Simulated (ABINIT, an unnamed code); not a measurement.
BaF2 (Frankdicksonite), treated twice.

```xyz
3
Lattice="0.0000 3.1001 3.1001 3.1000 0.0000 3.1000 3.1001 3.1001 0.0000" Properties=species:S:1:pos:R:3 pbc="T T T"
Ba    0.0000    0.0000    0.0000
F     1.5500    1.5500    1.5500
F     4.6501    4.6501    4.6501
```

The cell and positions come from the Crystallography Open Database and are kept as given unless a step says otherwise. Spin-orbit coupling is left out unless a run names it.

The first (ABINIT, G0W0 on LDA, norm-conserving files, 4×4×4 mesh, 67 bands, screening to 114.3 eV, Godby-Needs plasmon pole) moved the gap on the mesh from 6.43 eV to 9.64 eV.

Q: What gap does the second give (ABINIT, G0W0 on LDA, norm-conserving files, 4×4×4 mesh, 147 bands, screening to 176.9 eV, Godby-Needs plasmon pole)?

9.64 eV, that is +0.01 eV from the first. More bands and a higher cutoff deepen the correlation part, unequally for the two edges.

In the G0W0 run levels were corrected at 2 k points alone, so a gap called «on the mesh» is the least over those, and an edge elsewhere would be missed.

The many-body steps are scalar-relativistic: spin-orbit coupling is not in them.

Wall times in the study that this comes from, which may hold more runs than are used here (ABINIT, LDA, BaF2, 3 atoms, cutoff 36 Ha), all on 4 MPI ranks of Arm Neoverse V2, shared host:

| run | k-mesh | bands | screening cutoff | frequencies | wall time |
| --- | --- | --- | --- | --- | --- |
| SCF | 6×6×6 | – | – | – | 9.9 s |
| states at fixed density | 4×4×4 | 155 | – | – | 85 s |
| screening | 4×4×4 | 67 | 4.2 Ha | plasmon pole | 14 s |
| G0W0 self-energy | 4×4×4 | 67 | 4.2 Ha | plasmon pole | 6.1 s |
| screening | 4×4×4 | 147 | 6.5 Ha | plasmon pole | 44 s |
| G0W0 self-energy | 4×4×4 | 147 | 6.5 Ha | plasmon pole | 27 s |

Each time is that of one step. Some steps read the files of earlier runs, which need not all be listed here.

[Paths, hosts, dates, memory and timing lines, banners, echoed tables and standing remarks are left out of the program output.]

[Logs are printed without paths, hosts, clocks, repeated set-up lines and the standing remarks that a program may print on its own settings, such as how far it seeks lower states.]

[Runs of the session that timed out or met a known fault of the program may be left out.]

[Hosts, paths, dates, database ids (printed as entryN), source tags and the programs' standing remarks are cut or masked in the printed files.]

[G0W0 gaps are taken among the corrected bands and points alone; a level outside them can change the order at an edge.]

[Where the unnamed code stands beside ABINIT at settings called matched, ABINIT's density can come from a denser mesh and the files from another edition; pairs whose starting gaps differed by over 0.03 eV were left out, so agreement reads better than it is.]
